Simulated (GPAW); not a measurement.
# A resonance of the Al K edge of AlN (P6_3mc) against bond length

The cell was scaled uniformly, with the atoms at fixed fractional places, and the Al K spectrum of atom 1 (4 N at 1.89 Å (tetrahedral, site symmetry 3m) at V × 1) was computed each time (GPAW, PBE, full core hole (charged cell), 16-atom cell with 5.9 Å between holes, 5×5×5 k points, dipole transitions, Gaussian full width 0.9 eV up to 4 eV, rising linearly to 3.5 eV at 25 eV). One of the maxima over 12 eV that can be followed through the series is drawn at random; its energy counts from each run's own zero, the lowest empty level, and is refined by a parabola through three grid points.

| volume | nearest distance R (Å) | maximum (eV) |
| --- | --- | --- |
| V × 0.94 | 1.854 | 18.82 |
| V × 0.97 | 1.874 | 18.49 |
| V × 1 | 1.893 | 18.18 |
| V × 1.03 | 1.912 | ? |
| V × 1.06 | 1.930 | 17.62 |

The database entry behind the starting cell differs from later determinations by our own check (inner coordinate u about 0.002 short), so it need not match the best structure at ambient conditions.

A scattering resonance should follow E = a + b/R². Fit this to the given rows and predict the maximum at V × 1.03.

With x = 1/R²: 0.29092, 0.28475, 0.27906 and 0.26846 Å⁻², mean 0.28080; the mean of E is 18.277 eV. Σ(x − x̄)(E − Ē) = 0.01461 and Σ(x − x̄)² = 0.0002733, so b = 53.5 eV Å² and a = 18.277 − 53.5 × 0.28080 = 3.27 eV. The line passes the given rows within 0.00 eV. At R = 1.912 Å, x = 0.27354 and E = 17.89 eV. The run gives 17.89 eV: the interpolation misses by -0.00 eV, against a total move of 1.20 eV over the series. The offset a shouldn't be read as the rule's energy origin: the zero itself moves with volume. Over so small a range of R any smooth trend fits this form. The holes are only 5.9 Å apart, so the shape is probably not converged with cell size; no larger cell was run here. The mesh is coarse (0.27 Å⁻¹ between points), so small maxima may be mesh ripples.

Wall times in the study that this comes from, which may hold more runs than are used here (GPAW, PBE, AlN, cutoff 500 eV), all on 4 MPI ranks of AMD EPYC 9B45 (Zen 5), shared host:

| run | atoms | k-mesh | spectrum's k-mesh | empty bands | core hole | wall time |
| --- | --- | --- | --- | --- | --- | --- |
| SCF | 4 | 9×9×5 | – | – | – | 6 s |
| core-level spectrum | 16 | 4×4×4 | 5×5×5 | 102 | FCH | 85 s |
| core-level spectrum | 16 | 4×4×4 | 5×5×5 | 96 | FCH | 78 s |
| core-level spectrum | 16 | 4×4×4 | 5×5×5 | 99 | FCH | 81 s |
| core-level spectrum | 16 | 4×4×4 | 5×5×5 | 105 | FCH | 89 s |
| core-level spectrum | 16 | 4×4×4 | 5×5×5 | 108 | FCH | 89 s |

[Hosts, paths, dates, database ids (printed as entryN), source tags and the programs' standing remarks are cut or masked in the printed files.]

[Lists of maxima count a maximum above −3 eV only where it reaches 4 % of the highest in the window and stands out from its surroundings by 2 % of it (1.5 % where it reaches 55 %); shoulders and weaker maxima are passed over, and of the rest the first, up to two pre-edge ones and the few strongest are named.]
